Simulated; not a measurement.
# EuNi5As3: which magnetic order is lowest, part 2 of 2

A self-consistent run ends on one state, which hangs on the start. Several orders of EuNi5As3 are therefore started and their energies compared.

Plane-wave spin-polarised DFT; first run at PBEsol with U = 6 eV on Eu f; each input names its own settings.

So far. Step 3 (Start 2: antiferro +−−++−+−−+−+): The run ends antiferromagnetic, with moments up to 6.88 μB; some typed moments fell under 0.15 μB. Step 4 (Run 3 (antiferro +−−+−+−−−+++)): The run ends antiferromagnetic, with moments up to 6.88 μB; some typed moments fell under 0.15 μB.

## (5) Order 4, typed as antiferro +−+−++−+−−−+

Level of this step: PBEsol with U = 6 eV on Eu f; plane-wave spin-polarised DFT, collinear, default PAW files, self-consistent single point.

A self-consistent run from these starting moments shows which magnetic state they lead to.

input.yaml

```yaml
crystal:
  lattice:
    - [1.85679549, -6.0500077401, 0.0]
    - [1.85679549, 6.0500077401, 0.0]
    - [0.0, 0.0, 11.7534372902]
  atoms:
    - { symbol: Eu, position: [0.66325811, 0.33674189, 0.75], spin: 7.0 }
    - { symbol: Eu, position: [0.33674189, 0.66325811, 0.25], spin: -7.0 }
    - { symbol: Ni, position: [0.69345174, 0.30654826, 0.43347675], spin: 1.0 }
    - { symbol: Ni, position: [0.30654826, 0.69345174, 0.93347675], spin: -1.0 }
    - { symbol: Ni, position: [0.5, 0.5, 0.5], spin: 1.0 }
    - { symbol: Ni, position: [0.5, 0.5, 0.0], spin: 1.0 }
    - { symbol: Ni, position: [0.04895923, 0.95104077, 0.14445839], spin: -1.0 }
    - { symbol: Ni, position: [0.95104077, 0.04895923, 0.85554161], spin: 1.0 }
    - { symbol: Ni, position: [0.95104077, 0.04895923, 0.64445839], spin: -1.0 }
    - { symbol: Ni, position: [0.69345174, 0.30654826, 0.06652325], spin: -1.0 }
    - { symbol: Ni, position: [0.30654826, 0.69345174, 0.56652325], spin: -1.0 }
    - { symbol: Ni, position: [0.04895923, 0.95104077, 0.35554161], spin: 1.0 }
    - { symbol: As, position: [0.12108835, 0.87891165, 0.9571622] }
    - { symbol: As, position: [0.61502673, 0.38497327, 0.25] }
    - { symbol: As, position: [0.12108835, 0.87891165, 0.5428378] }
    - { symbol: As, position: [0.87891165, 0.12108835, 0.4571622] }
    - { symbol: As, position: [0.38497327, 0.61502673, 0.75] }
    - { symbol: As, position: [0.87891165, 0.12108835, 0.0428378] }
magnetization:
  spin_polarized: true
kpoints:
  mp_grid: { grid: [10, 10, 4] }
hamiltonian:
  xc: pbesol
  hubbard:
    sites: [{ species: Eu, l: f, u_eff: 6.0 }]
    projectors: ortho-atomic
scf:
  occupations: { method: fermi_dirac, width: 0.1 }
  lower_state_search: "off"
checkpoint:
  write: ground.run
  compress: false
  write_wavefunctions: false
  write_every: 100000
```

Run with:

```console
dft run input.yaml --threads 32 --pin off --max-ram 92160MiB --backend cuda --events-out ev --progress --plain --runs-dir out --max-vram 78GiB
```

Numbers of over 12 decimals in the logs are rounded to 6 here.

The program printed:

```text
[...]
Crystal: 18 atoms, lattice volume = 264.067 Å³
Basis set: ecut = 420 eV, 5173 PW (Γ)
Bands: 197, of which v1, the nominal top of the filled ones, is band 152 counted from 1 (151 counted from 0)
Symmetry: 2 space group operations
[...]
k-points: 117 of 400 (time reversal used)
[...]
Free energy (F): -104266.638201 eV
[...]
Internal energy: -104266.302007 eV  (E = F + TS)
E sigma→0 (E₀):  -104266.470104 eV
Entropy (-TS):   -0.336193 eV (-18.677 meV/atom)
Fermi energy:    15.965663 eV
[...]
Occupation matrices written to <dir>
[key lines of the parts left out:]
SCF converged after 30 iterations
Magnetization: -0.0000 μB (152.0000 up, 152.0000 down)
```

Run time: 24 s. Hardware: 1 × NVIDIA GB200 with 32 threads of Arm Neoverse V2, shared host; peak memory 3.1 GiB.

The run ends antiferromagnetic, with moments up to 6.88 μB; some typed moments fell under 0.15 μB.

## (6) Start 5: antiferro +−+−+++−+−−−

input.yaml, the sections that differ from step 5:

```yaml
crystal:
  lattice:
    - [1.85679549, -6.0500077401, 0.0]
    - [1.85679549, 6.0500077401, 0.0]
    - [0.0, 0.0, 11.7534372902]
  atoms:
    - { symbol: Eu, position: [0.66325811, 0.33674189, 0.75], spin: 7.0 }
    - { symbol: Eu, position: [0.33674189, 0.66325811, 0.25], spin: -7.0 }
    - { symbol: Ni, position: [0.69345174, 0.30654826, 0.43347675], spin: 1.0 }
    - { symbol: Ni, position: [0.30654826, 0.69345174, 0.93347675], spin: -1.0 }
    - { symbol: Ni, position: [0.5, 0.5, 0.5], spin: 1.0 }
    - { symbol: Ni, position: [0.5, 0.5, 0.0], spin: 1.0 }
    - { symbol: Ni, position: [0.04895923, 0.95104077, 0.14445839], spin: 1.0 }
    - { symbol: Ni, position: [0.95104077, 0.04895923, 0.85554161], spin: -1.0 }
    - { symbol: Ni, position: [0.95104077, 0.04895923, 0.64445839], spin: 1.0 }
    - { symbol: Ni, position: [0.69345174, 0.30654826, 0.06652325], spin: -1.0 }
    - { symbol: Ni, position: [0.30654826, 0.69345174, 0.56652325], spin: -1.0 }
    - { symbol: Ni, position: [0.04895923, 0.95104077, 0.35554161], spin: -1.0 }
    - { symbol: As, position: [0.12108835, 0.87891165, 0.9571622] }
    - { symbol: As, position: [0.61502673, 0.38497327, 0.25] }
    - { symbol: As, position: [0.12108835, 0.87891165, 0.5428378] }
    - { symbol: As, position: [0.87891165, 0.12108835, 0.4571622] }
    - { symbol: As, position: [0.38497327, 0.61502673, 0.75] }
    - { symbol: As, position: [0.87891165, 0.12108835, 0.0428378] }
# magnetization, kpoints, hamiltonian, scf, checkpoint: as in step 5
```

The program printed:

```text
[...]
Crystal: 18 atoms, lattice volume = 264.067 Å³
Basis set: ecut = 420 eV, 5173 PW (Γ)
Bands: 197, of which v1, the nominal top of the filled ones, is band 152 counted from 1 (151 counted from 0)
Symmetry: 2 space group operations
[...]
k-points: 117 of 400 (time reversal used)
[...]
Free energy (F): -104266.638201 eV
[...]
Internal energy: -104266.302005 eV  (E = F + TS)
E sigma→0 (E₀):  -104266.470103 eV
Entropy (-TS):   -0.336196 eV (-18.678 meV/atom)
Fermi energy:    15.965682 eV
[...]
Occupation matrices written to <dir>
[key lines of the parts left out:]
SCF converged after 26 iterations
Magnetization: -0.0000 μB (152.0000 up, 152.0000 down)
```

Run time: 16 s. Hardware: 1 × NVIDIA GB200 with 32 threads; peak memory 3.2 GiB; 4.8 min of CPU time.

The run ends antiferromagnetic, with moments up to 6.88 μB; some typed moments fell under 0.15 μB.

## (7) Energies of the orders

Lowest of the starts tried; no proof of the ground state; magnetic atoms are those with over 0.25 μB in the lowest state with moments; «order kept» is no where a typed moment turned over or fell under 0.15 μB. Ranking, by row:

| typed order | final state | order kept | energy over the lowest (meV an atom) | energy (meV a magnetic atom) | largest moment (μB) | net moment (μB a cell) | atoms |
| --- | --- | --- | --- | --- | --- | --- | --- |
| antiferro +-+-++-+---+ | antiferromagnetic | no | 0 | 0 | 6.883 | 0 | 18 |
| antiferro +--+-+---+++ | antiferromagnetic | no | 0 | 0 | 6.883 | 0 | 18 |
| antiferro +-+-+++-+--- | antiferromagnetic | no | 0 | 0 | 6.883 | 0 | 18 |
| antiferro +--++-+--+-+ | antiferromagnetic | no | 0 | 0 | 6.883 | 0 | 18 |
| ferro ++++++++++++ | ferromagnetic | no | 0.046 | 0.411 | 6.883 | 14.11 | 18 |

## (8) Outcome

| Quantity | Value |
| --- | --- |
| lowest state found | antiferromagnetic (typed antiferro +−+−++−+−−−+) |
| largest site moment in that state | 6.88 μB |
| net moment a cell in that state | 0 μB |
| next state | ferromagnetic, 0.411 meV a magnetic atom higher |

In words: Of the runs that finished, the antiferromagnetic state from the start «antiferro +−+−++−+−−−+» lies lowest, with moments up to 6.88 μB, 0.41 meV a magnetic atom below the next, a ferromagnetic state. The two lowest states lie so close that the mesh, the functional or spin–orbit coupling could swap them. These are free energies at a smearing of 0.1 eV.

Caveats: Only free energies at a smearing of 0.1 eV are compared; with states at the Fermi level the differences shift at zero width. Only the starts of this study were tried, which is no proof of the ground state: further patterns and wavevectors are not in the ranking. The cell is a computed entry of a database, at its computed volume; whether it is the phase that this substance takes at low temperature was not checked, so the results belong to this structure alone. The program's own search for lower states was off in the run that this rests on. The 4f shell is half filled, so it carries no orbital moment to first order.

[Logs and program files are shortened in this print: banners, set-up blocks, solver, clock and traceback lines can be left out without a mark of their own.]

[Logs are printed without paths, hosts, clocks, repeated set-up lines and the standing remarks that a program may print on its own settings, such as how far it seeks lower states.]

[Hosts, paths, dates, database ids (printed as entryN), source tags and the programs' standing remarks are cut or masked in the printed files.]

[Where a cell is said to come from a database of computed structures, the database is the Materials Project.]
